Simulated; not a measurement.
# HfSiO4 (Hafnon): the dielectric response by several routes

Aim: the electronic dielectric constant of HfSiO4 (Hafnon) by perturbation theory, a sum over states and the RPA step of G0W0.

Main program and level: unnamed code; linear response on PBE, plane waves, PAW.

### Step 1. Set-up

It takes space group I4_1/amd (No. 141, tetragonal). The conventional cell has a = 6.572 Å, b = 6.572 Å, c = 5.963 Å, α = 90.00°, β = 90.00°, γ = 90.00°. Hf has 8 O at 2.11 to 2.26 Å nearest. Si has 4 O at 1.62 Å nearest. Nearest to O lie 1 Si at 1.62 Å and 2 Hf at 2.11 to 2.26 Å. Farther neighbours and most contacts between anions are not listed.

The cell and positions come from the Crystallography Open Database and are kept as given unless a step says otherwise. Spin-orbit coupling is left out unless a step names it.

### Step 2. Response to a homogeneous field

ε∞ sets how strongly the crystal screens. Perturbation theory gives it with local fields and without a sum over empty bands.

This step: dielectric response by perturbation theory, PBE, plane waves, PAW; PAW set soft_1.

The input, input.yaml:

```yaml
crystal:
  lattice:
    - [-3.28625, 3.28625, 2.9816]
    - [3.28625, -3.28625, 2.9816]
    - [3.28625, 3.28625, -2.9816]
  atoms:
    - { symbol: Hf, position: [0.75, 0.25, 0.5] }
    - { symbol: Hf, position: [0.0, 0.0, 0.0] }
    - { symbol: Si, position: [0.25, 0.75, 0.5] }
    - { symbol: Si, position: [0.5, 0.5, 0.0] }
    - { symbol: O, position: [0.1353, 0.3198, 0.8155] }
    - { symbol: O, position: [0.0698, 0.7543, 0.6845] }
    - { symbol: O, position: [0.5043, 0.3198, 0.1845] }
    - { symbol: O, position: [0.0698, 0.3853, 0.3155] }
    - { symbol: O, position: [0.6147, 0.9302, 0.6845] }
    - { symbol: O, position: [0.6802, 0.8647, 0.1845] }
    - { symbol: O, position: [0.2457, 0.9302, 0.3155] }
    - { symbol: O, position: [0.6802, 0.4957, 0.8155] }
kpoints:
  mp_grid: { grid: [6, 6, 6] }
hamiltonian:
  xc: pbe
  pseudopotentials: { kind: paw, paw: { folder: soft_1 } }
scf:
  occupations: { method: fixed }
dielectric: {}
```

The run is started by

```
$ dft run input.yaml --threads 4 --pin off --max-ram 138240MiB --backend cuda --events-out ev --progress --plain --runs-dir out --devices 1 --max-vram 26GiB
```

Numbers of over 12 decimals in the logs are rounded to 6 here.

What it wrote:

```text
GPUs: using 1 of 1 available (devices: 1).
Engine: dft, x86_64-unknown-linux-gnu
Pseudopotentials: kind: paw
Pseudopotential: Hf, paw, valence charge 26, recommended cutoff 420 eV (normal), soft_1/Hf.paw
Pseudopotential: Si, paw, valence charge 4, recommended cutoff 420 eV (normal), soft_1/Si.paw
Pseudopotential: O, paw, valence charge 6, recommended cutoff 420 eV (normal), soft_1/O.paw
Functional definition: PBE
  parameter kappa = 0.804
  parameter beta = 0.066725
  exchange = pbe_x(kappa = kappa, mu = beta*pi^2/3)
  correlation = pbe_c(beta = beta)
device memory: the entry about to start is reckoned to put 4.7 GiB on a device that reports 43.7 GiB free (of which the cap on the GPU budget leaves the run 26.0 GiB)
GPU FFT provider: cuFFT
GPU libraries: cuBLAS 13.8.2, cuFFT 12.4.0, cuSOLVER 12.3.4
Crystal: 12 atoms, lattice volume = 128.798 Å³
Basis set: ecut = 420 eV, 2513 PW (Γ), exchange–correlation on 80×80×80 points (8 copies of the dense FFT grid, shifted against one another)
Bands: 66, of which v1, the nominal top of the filled ones, is band 54 counted from 1 (53 counted from 0)
Symmetry: 16 space group operations
k-points: 68 of 216 (irreducible under 2 space group operations, time reversal used)
Non-local potential: Hf, projectors of the file, l = 0: 3, l = 1: 2, l = 2: 2, l = 3: 3
Non-local potential: Si, projectors of the file, l = 0: 2, l = 1: 2, l = 2: 1
Non-local potential: O, projectors of the file, l = 0: 2, l = 1: 2, l = 2: 1
PAW form: soft (Blöchl's): semilocal exchange-correlation on the pseudo side does not see the compensation charge
PAW one-centre angular grid: Hf, 590 points (default); XC on 64 Gauss nodes
PAW one-centre angular grid: Si, 110 points (default); XC on 64 Gauss nodes
PAW one-centre angular grid: O, 110 points (default); XC on 64 Gauss nodes
Initial density: superposition of atomic densities (chi_scale 0.1, normalization cell, long waves kept (reshape's long-wave potential 0.03 eV rms))
Initial wavefunctions: pseudopotential atomic-orbital guess
GPU buffer pool allocated for 64000 grid points (all kernels)
GPU transforms: local potential and band sums: pruned to the plane-wave sphere, on 40×40×40
Functional: x = pbe(κ = 0.804, μ = 0.219515), c = pbe(β = 0.066725)
SCF iter   1: F=—  HF=-37280.945465 eV  |F-HF|=—  |Δ(HF+E_count)|=         —  Δρ=1.11e-1  dr2=2.33e1  ethr=3.10e-3  ⟨swp⟩=5.0  Hψ=15562  notcnv=0  defer=654
preconditioner: auto → Resta (q_TF=auto, 2.649 Å⁻¹)  ε∞=4.8  [insulator: Δε(μ)=3.453 eV  Ē_g=16.029 eV  n_scr=42 (ndim 8)  ℏωp=31.4 eV  f_vac=0.000  ε∞_Penn≈4.8]
SCF iter   2: F=—  HF=-37274.931238 eV  |F-HF|=—  |Δ(HF+E_count)|=    6.01e0  Δρ=5.10e-2  dr2=4.51e0  ethr=3.10e-3  ⟨swp⟩=3.0  Hψ=9490  notcnv=0  defer=655
SCF iter   3: F=—  HF=-37273.696107 eV  |F-HF|=—  |Δ(HF+E_count)|=    1.24e0  Δρ=2.45e-2  dr2=6.98e-1  ethr=3.10e-3  ⟨swp⟩=2.5  Hψ=7547  notcnv=0  defer=631
SCF iter   4: F=—  HF=-37273.314142 eV  |F-HF|=—  |Δ(HF+E_count)|=   3.82e-1  Δρ=1.07e-2  dr2=9.74e-2  ethr=6.46e-4  ⟨swp⟩=2.9  Hψ=8509  notcnv=0  defer=669
SCF iter   5: F=—  HF=-37273.372877 eV  |F-HF|=—  |Δ(HF+E_count)|=   5.87e-2  Δρ=2.59e-3  dr2=9.63e-3  ethr=9.02e-5  ⟨swp⟩=2.0  Hψ=8580  notcnv=0  defer=669
SCF iter   6: F=—  HF=-37273.374561 eV  |F-HF|=—  |Δ(HF+E_count)|=   1.68e-3  Δρ=1.70e-3  dr2=2.24e-3  ethr=8.92e-6  ⟨swp⟩=2.1  Hψ=7638  notcnv=0  defer=680
SCF iter   7: F=—  HF=-37273.374279 eV  |F-HF|=—  |Δ(HF+E_count)|=   2.81e-4  Δρ=5.86e-4  dr2=4.59e-4  ethr=2.08e-6  ⟨swp⟩=2.0  Hψ=8023  notcnv=0  defer=680
SCF iter   8: F=—  HF=-37273.374665 eV  |F-HF|=—  |Δ(HF+E_count)|=   3.85e-4  Δρ=9.54e-5  dr2=1.19e-5  ethr=4.25e-7  ⟨swp⟩=2.0  Hψ=7954  notcnv=0  defer=602
SCF iter   9: F=—  HF=-37273.374834 eV  |F-HF|=—  |Δ(HF+E_count)|=   1.69e-4  Δρ=3.38e-5  dr2=1.51e-6  ethr=1.11e-8  ⟨swp⟩=2.0  Hψ=8067  notcnv=0  defer=326
SCF iter  10: F=—  HF=-37273.374834 eV  |F-HF|=—  |Δ(HF+E_count)|=   6.77e-8  Δρ=3.54e-6  dr2=1.83e-8  ethr=1.40e-9  ⟨swp⟩=2.0  Hψ=7278  notcnv=0  defer=330
SCF iter  11: F=—  HF=-37273.374834 eV  |F-HF|=—  |Δ(HF+E_count)|=   1.45e-8  Δρ=1.11e-6  dr2=1.91e-9  ethr=1.69e-11  ⟨swp⟩=2.0  Hψ=7799  notcnv=0  defer=330
SCF iter  12: F=—  HF=-37273.374834 eV  |F-HF|=—  |Δ(HF+E_count)|=   1.85e-9  Δρ=2.93e-7  dr2=1.11e-10  ethr=1.77e-12  ⟨swp⟩=2.0  Hψ=7342  notcnv=0  defer=330
SCF iter  13: F=-37273.374834 eV  HF=-37273.374834 eV  |F-HF|=1.46e-11  |Δ(HF+E_count)|=  1.02e-10  Δρ=4.70e-8  dr2=3.57e-12  ethr=1.00e-12  ⟨swp⟩=10.6  Hψ=15786  notcnv=0
SCF 1 converged in 13 iterations: F = -37273.374834 eV  dr2 = 3.57e-12
  greatest PAW one-centre occupation: 0.999 electrons in one spin orbital (limit 2), on the Hf atom at site 1 (counted from 0), in its partial waves of l = 0
the response reads at least the filled bands of the reference SCF and the lowest empty band at each k-point, and that SCF's band table does not vouch for those bands. The notice of the band table in this run's record says why
device memory: the entry about to start is reckoned to put 1.0 GiB on a device that reports 65.2 GiB free (of which the cap on the GPU budget leaves the run 25.8 GiB)
NSCF: frozen V_eff on 1 k-points
device memory: the entry about to start is reckoned to put 1.0 GiB on a device that reports 65.3 GiB free (of which the cap on the GPU budget leaves the run 25.8 GiB)
NSCF: frozen V_eff on 1 k-points
device memory: the entry about to start is reckoned to put 0.1 GiB (of the 0.3 GiB reckoned in all, the device holds 0.3 GiB already) on a device that reports 65.3 GiB free (of which the cap on the GPU budget leaves the run 25.8 GiB)
device memory: the entry about to start is reckoned to put 3.6 GiB (of the 3.8 GiB reckoned in all, the device holds 0.3 GiB already) on a device that reports 65.3 GiB free (of which the cap on the GPU budget leaves the run 25.8 GiB)
DFPT response loops at Γ: preconditioner auto → none (the input reference at scf.mixing.eps_inf says where Resta's filter doesn't serve); β = 0.50; Broyden in place of MSR1
SCF converged after 13 iterations
Free energy (F): -37273.374834 eV
Harris-Foulkes:  -37273.374834 eV  (|F-HF|=1.46e-11)
Internal energy: -37273.374834 eV  (E = F + TS)
E sigma→0 (E₀):  -37273.374834 eV
Fermi energy:    9.442383 eV
--- Per-component energies (eV) ---
  E_band       = -274.580631
  E_kinetic    = 2265.708300
  E_local      = -18426.296620  (includes V_loc(G=0)·N_el)
  E_nonlocal   = 593.289136
  E_hartree    = 8558.105677
  E_xc         = -1223.114902
  E_vxc        = -1342.096279  (∫ρ·V_xc dr)
  E_paw        = -17729.661306  (= ΣΔE_a)
  E_vpaw       = -481.403058  (= ΣTr[D̂ρ^β])
  E_aug_tail   = 0.006530  (compensation charges beyond the density's cutoff)
  E_ewald      = -11311.411650
  E_smearing   = -0.000000  (= −TS)
  E_closure    = 0.000000  (closes the sum)
  Σ components = -37273.374834   (vs F -37273.374834, Δ=0.00e0)
--- Band table (eV; the first three rows and the last of 68) ---
  k-point 0: bands = [... 50 lower, 8.8815, 8.8815, 8.8968, 9.4424, 15.2888, 15.5598, 15.7007, 15.7424, ... 8 higher]
  k-point 1: bands = [... 50 lower, 8.6705, 8.7623, 8.9119, 9.3267, 15.1864, 15.3293, 15.6575, 15.7205, ... 8 higher]
  k-point 2: bands = [... 50 lower, 8.5878, 8.6856, 8.8505, 9.0562, 15.0131, 15.0142, 15.7256, 15.7802, ... 8 higher]
  k-point 67: bands = [... 50 lower, 8.3619, 8.3619, 8.5819, 8.5819, 15.7490, 15.7490, 16.1382, 16.1382, ... 8 higher]
--- Dielectric response (ions clamped): 2 representative field directions + reference, on 68 of 216 k-points (Σ response iterations 18) ---
  k mesh reduced under 2 symmetry operations, with k and −k counted as one. Each operation leaves every solved perturbation unchanged. A smaller set is not considered because the run solves the response to a homogeneous field
  ε∞ (high-frequency dielectric tensor):
        3.857714     0.000000     0.000000
       -0.000000     3.857714     0.000000
       -0.000000     0.000000     4.080164
  Born effective charges Z* (e; rows j = field, columns β = displacement):
    site 0:
         5.29458   -0.00000    0.00000
         0.00000    5.29458   -0.00000
         0.00000    0.00000    4.63357
    site 1:
         5.29458   -0.00000    0.00000
         0.00000    5.29458   -0.00000
         0.00000    0.00000    4.63357
    site 2:
         3.18050   -0.00000    0.00000
         0.00000    3.18050   -0.00000
         0.00000    0.00000    4.32957
    site 3:
         3.18050   -0.00000    0.00000
         0.00000    3.18050    0.00000
         0.00000    0.00000    4.32957
    site 4:
        -1.14459    0.00000    0.00000
         0.00000   -3.09295   -0.34584
         0.00000   -0.18839   -2.24079
    site 5:
        -3.09295   -0.00000    0.34584
         0.00000   -1.14459    0.00000
         0.18839    0.00000   -2.24079
    site 6:
        -1.14459   -0.00000    0.00000
         0.00000   -3.09295    0.34584
         0.00000    0.18839   -2.24079
    site 7:
        -3.09295   -0.00000   -0.34584
        -0.00000   -1.14459    0.00000
        -0.18839    0.00000   -2.24079
    site 8:
        -1.14459    0.00000    0.00000
         0.00000   -3.09295   -0.34584
         0.00000   -0.18839   -2.24079
    site 9:
        -3.09295   -0.00000   -0.34584
        -0.00000   -1.14459    0.00000
        -0.18839    0.00000   -2.24079
    site 10:
        -1.14459   -0.00000    0.00000
         0.00000   -3.09295    0.34584
         0.00000    0.18839   -2.24079
    site 11:
        -3.09295   -0.00000    0.34584
         0.00000   -1.14459    0.00000
         0.18839    0.00000   -2.24079
  Z* charge neutrality: 2.213e-5 e pre-enforcement
  k-mesh period / interband length: 33.1 Å / 1.14 Å = 29.00 at k = (0.0000, 0.0000, -0.5000), direct gap 6.057 eV — 14 or more, which is no proof of convergence
```

It took 51 s on 1 × NVIDIA H100 80GB HBM3 (shared by 3 runs) with 4 threads of AMD EPYC 7R13 (Zen 3), shared host; peak memory 2.5 GiB.

One over ε∞ averages 0.25, near the quarter of exact exchange in PBE0.

High-frequency dielectric tensor:

```
3.86 0.00 0.00
0.00 3.86 0.00
0.00 0.00 4.08
```

Born effective charge (e), principal values of the symmetric part by kind of site:

| atom | atoms with these values | low | middle | high | mean |
| --- | --- | --- | --- | --- | --- |
| Hf1 | 2 | 4.63 | 5.29 | 5.29 | 5.07 |
| Si3 | 2 | 3.18 | 3.18 | 4.33 | 3.56 |
| O5 | 8 | -3.17 | -2.16 | -1.14 | -2.16 |

In full for Si3:

```
3.18 0.00 0.00
0.00 3.18 0.00
0.00 0.00 4.33
```

### Step 3. Independent-particle spectrum

The independent-particle spectrum shows where the oscillator strength lies, before excitons and local fields.

This step: independent-particle optics on PBE, plane waves, PAW; PAW set soft_1.

Changes to input.yaml since step 2:

```diff
@@ -25,2 +25,4 @@
   occupations: { method: fixed }
-dielectric: {}
+  n_extra_bands: 88
+output:
+  optics: { e_range: [0, 25], de: 0.1, sigma: 0.2 }
```

What it wrote:

```text
[...]
GPUs: using 1 of 1 available (devices: 1).
[...]
GPU FFT provider: cuFFT
GPU libraries: cuBLAS 13.8.2, cuFFT 12.4.0, cuSOLVER 12.3.4
Crystal: 12 atoms, lattice volume = 128.798 Å³
Basis set: ecut = 420 eV, 2513 PW (Γ)
Bands: 142, of which v1, the nominal top of the filled ones, is band 54 counted from 1 (53 counted from 0)
[... 1 set-up line as in the run before ...]
[...]
k-points: 30 of 216
[...]
GPU buffer pool allocated for 64000 grid points (all kernels)
[...]
SCF iter   1: F=—  HF=-37280.946455 eV  |F-HF|=—  |Δ(HF+E_count)|=         —  Δρ=1.12e-1  dr2=2.34e1  ethr=3.10e-3  ⟨swp⟩=4.0  Hψ=14505  notcnv=0  defer=2445
[...]
SCF iter  12: F=-37273.374915 eV  HF=-37273.374915 eV  |F-HF|=7.28e-12  |Δ(HF+E_count)|=  2.91e-11  Δρ=2.66e-8  dr2=2.16e-12  ethr=1.00e-12  ⟨swp⟩=14.4  Hψ=33223  notcnv=0
SCF 1 converged in 12 iterations: F = -37273.374915 eV  dr2 = 2.16e-12
[...]
Optics k sum: 0 of 30 k-points
Optics k sum: 2 of 30 k-points
[...]
Optics k sum: 30 of 30 k-points
[...]
SCF converged after 12 iterations
Free energy (F): -37273.374915 eV
[...]
Internal energy: -37273.374915 eV  (E = F + TS)
E sigma→0 (E₀):  -37273.374915 eV
Fermi energy:    9.442388 eV
[...]
--- Band table (eV; the first three rows and the last of 30) ---
  k-point 0: bands = [... 50 lower, 8.8815, 8.8815, 8.8968, 9.4424, 15.2888, 15.5598, 15.7007, 15.7424, ... 84 higher]
  k-point 1: bands = [... 50 lower, 8.6705, 8.7623, 8.9119, 9.3267, 15.1864, 15.3293, 15.6575, 15.7205, ... 84 higher]
  k-point 2: bands = [... 50 lower, 8.5878, 8.6856, 8.8505, 9.0562, 15.0131, 15.0142, 15.7256, 15.7802, ... 84 higher]
  k-point 29: bands = [... 50 lower, 8.3619, 8.3619, 8.5819, 8.5819, 15.7490, 15.7490, 16.1383, 16.1383, ... 84 higher]
```

It took 29 s on 1 × NVIDIA H100 80GB HBM3 (shared by 3 runs) with 4 threads; peak memory 2.8 GiB.

Numbers from this step:

- ε∞ without local fields (xx, yy, zz): 3.976, 3.976, 4.238
- electrons in the f-sum (xx, yy, zz): 61.55, 61.55, 61.90
- bands in the explicit sum (the static value is completed to all bands): 142

The sum gives ε∞ = 3.98 and 4.24 without local fields.

The ε₂ has structure finer than the step of the table below, so its rows give means over 1 eV, whole bins alone (the curve runs from 0 to 25 eV). Peaks (eV: height): xx=yy 6.2: 4.40, 8.4: 5.51, 9.8: 4.63, 12.5: 3.43, 19.5: 2.17; zz 8.4: 9.05.

Independent particles, no local fields, Gaussian width 0.2 eV. The ε₂ by photon energy; means over each step:

| photon energy (eV) | xx=yy | zz |
| --- | --- | --- |
| 4 | 0 | 0 |
| 5 | 0.00153 | 3.4e-4 |
| 6 | 2.70 | 1.20 |
| 7 | 3.11 | 4.41 |
| 8 | 4.86 | 6.70 |
| 9 | 4.04 | 6.64 |
| 10 | 4.35 | 4.16 |
| 11 | 3.30 | 3.80 |
| 12 | 2.91 | 3.11 |
| 13 | 3.01 | 2.66 |
| 14 | 2.50 | 2.51 |
| 15 | 2.19 | 2.69 |
| 16 | 2.28 | 2.05 |
| 17 | 1.84 | 1.80 |
| 18 | 1.48 | 1.51 |
| 19 | 1.92 | 1.54 |
| 20 | 2.06 | 1.69 |
| 21 | 1.53 | 1.36 |
| 22 | 1.28 | 1.14 |
| 23 | 1.01 | 0.847 |
| 24 | 0.792 | 0.685 |

The loss function has structure finer than the step of the table below, so its rows give means over 1 eV, whole bins alone (the curve runs from 0 to 25 eV). Peaks (eV: height): xx=yy 17.4: 0.681; zz 24.0: 1.43.

Independent particles, no local fields, Gaussian width 0.2 eV. The loss function by photon energy; means over each step:

| photon energy (eV) | xx=yy | zz |
| --- | --- | --- |
| 5 | 3.6e-5 | 8.3e-6 |
| 6 | 0.0485 | 0.0192 |
| 7 | 0.0887 | 0.0558 |
| 8 | 0.115 | 0.0828 |
| 9 | 0.172 | 0.151 |
| 10 | 0.197 | 0.231 |
| 11 | 0.281 | 0.251 |
| 12 | 0.271 | 0.324 |
| 13 | 0.310 | 0.353 |
| 14 | 0.377 | 0.373 |
| 15 | 0.414 | 0.363 |
| 16 | 0.412 | 0.492 |
| 17 | 0.547 | 0.556 |
| 18 | 0.546 | 0.632 |
| 19 | 0.440 | 0.613 |
| 20 | 0.477 | 0.577 |
| 21 | 0.654 | 0.739 |
| 22 | 0.785 | 0.876 |
| 23 | 1.00 | 1.18 |
| 24 | 1.26 | 1.38 |

### Step 4. RPA screening from the G0W0 run

Now the one-shot GW correction: screening in the RPA, then the self-energy of the levels asked for. This step takes PAW set soft_1 files.

This step: G0W0 on PBE, plane waves, PAW; PAW set soft_1.

Changes to input.yaml since step 3:

```diff
@@ -19,3 +19,3 @@
 kpoints:
-  mp_grid: { grid: [6, 6, 6] }
+  mp_grid: { grid: [4, 4, 4] }
 hamiltonian:
@@ -25,4 +25,7 @@
   occupations: { method: fixed }
-  n_extra_bands: 88
-output:
-  optics: { e_range: [0, 25], de: 0.1, sigma: 0.2 }
+gw:
+  n_empty_bands: 706
+  ecut_chi: 180.0
+  qp_bands: [v4, c4]
+  qp_kpoints: band_edges
+  screening: { model: contour_deformation }
```

What it wrote:

```text
GPUs: using 1 of 1 available (devices: 1).
[...]
GPU FFT provider: cuFFT
GPU libraries: cuBLAS 13.8.2, cuFFT 12.4.0, cuSOLVER 12.3.4
Crystal: 12 atoms, lattice volume = 128.798 Å³
Basis set: ecut = 420 eV, 2513 PW (Γ)
Bands: 66, of which v1, the nominal top of the filled ones, is band 54 counted from 1 (53 counted from 0)
[... 1 set-up line as in the run before ...]
[...]
k-points: 13 of 64
[...]
0    58     15.7424   -12.6111    -4.9880   -18.6868  0.8187    16.8406    16.8300  root
[...]
11    55     15.3171   -11.9958    -4.8174   -17.8378  0.8144    16.3514    16.3416  root
    11    56     15.3171   -11.9958    -4.8174   -17.8378  0.8144    16.3514    16.3416  root
    11    57     16.1319   -12.3724    -5.0774   -18.5535  0.8169    17.2470    17.2356  root
    11    58     16.1319   -12.3724    -5.0774   -18.5535  0.8169    17.2470    17.2356  root
[key lines of the parts left out:]
SCF converged after 10 iterations
Free energy (F): -37273.374948 eV
Fermi energy:    9.442400 eV
```

Run time: 50 s. Hardware: 1 × NVIDIA H100 80GB HBM3 (shared by 3 runs) with 4 threads; peak memory 2.7 GiB; 83 s of CPU time.

This step gave:

```yaml
bands_summed: 760
rpa_eps_infinity_on_this_mesh_eigenvalues: 3.681, 3.681, 3.883
plane_waves_in_the_screening_matrix: 679
g0w0_gap_on_the_mesh: 7.555 eV
k_of_the_valence_top: 0, 0, 0
k_of_the_conduction_bottom: 0, 0, -0.5
starting_gap_on_the_mesh: 5.472 eV
least_direct_g0w0_gap_on_the_computed_points: 8.033 eV
```

The gap on the mesh goes from 5.47 eV to 7.56 eV, a correction of +2.08 eV. Between the two edge states, bare exchange in place of the xc potential would open the gap by 11.43 eV, and correlation takes back 9.35 eV.

Mean over the mesh in bins of 0.25 1/Å. The static inverse dielectric function, diagonal by length of q+G:

| length of q+G (Å⁻¹) | static inverse dielectric function, diagonal |
| --- | --- |
| 0.35 | 0.286 |
| 0.57 | 0.319 |
| 0.75 | 0.350 |
| 1.25 | 0.458 |
| 1.51 | 0.516 |
| 1.76 | 0.569 |
| 2.01 | 0.619 |
| 2.50 | 0.706 |
| 2.75 | 0.743 |
| 2.99 | 0.776 |
| 3.25 | 0.804 |
| 3.75 | 0.849 |
| 4.00 | 0.868 |
| 4.25 | 0.883 |
| 4.50 | 0.897 |
| 5.00 | 0.921 |
| 5.25 | 0.931 |
| 5.50 | 0.941 |
| 5.75 | 0.949 |
| 6.26 | 0.964 |
| 6.50 | 0.969 |
| 6.75 | 0.974 |

### Step 5. The values together

Times are wall times on 1 × NVIDIA H100 80GB HBM3 (shared by 3 runs) with 4 threads of AMD EPYC 7R13 (Zen 3), shared host, good to a factor of about two.

| method | mesh | ε∞, low | middle | high | mean | time |
| --- | --- | --- | --- | --- | --- | --- |
| perturbation theory (local fields and xc kernel) | 6×6×6 | 3.86 | 3.86 | 4.08 | 3.93 | 51 s |
| sum over states (no local fields) | 6×6×6 | 3.98 | 3.98 | 4.24 | 4.06 | 29 s |
| RPA with local fields, on the GW mesh | 4×4×4 | 3.68 | 3.68 | 3.88 | 3.75 | 50 s |

### Step 6. Results

| Property | Result |
| --- | --- |
| perturbation theory (local fields and xc kernel) | 3.86, 3.86, 4.08 |
| sum over states (no local fields) | 3.98, 3.98, 4.24 |
| RPA with local fields, on the GW mesh | 3.68, 3.68, 3.88 |

Mean Born effective charge: Hf1 5.07, Si3 3.56, O5 -2.16 e. The most distinct maxima of the ε₂ (xx=yy) lie at 6.2, 8.4, 9.8, 12.5 and 19.5 eV, the highest at 8.4 eV. The loss function (xx=yy) has a distinct peak at 17.4 eV. The sum without local fields gives 4.06 in the mean against 3.93 by perturbation theory; local fields lower ε∞ and the xc kernel gives part of it back, though the sum also carries the error of its own mesh. The RPA values on the 4×4×4 mesh average 0.95 times those of perturbation theory (means 3.75 and 3.93). Without the xc kernel RPA should lie a little lower, as the mean does. PBE usually puts the gap too low, which tends to raise ε∞. Ions are clamped, so the lattice part of the static constant is not in these numbers.

[Paths, hosts, dates, memory and timing lines, banners, echoed tables and standing remarks are left out of the program output.]

[Logs are printed without paths, hosts, clocks, repeated set-up lines and the standing remarks that a program may print on its own settings, such as how far it seeks lower states.]

[Runs of the session that timed out or met a known fault of the program may be left out.]

[Cells called generated may have been cut or substituted from an entry of the Crystallography Open Database or the Materials Project.]

[Hosts, paths, dates, database ids (printed as entryN), source tags and the programs' standing remarks are cut or masked in the printed files.]
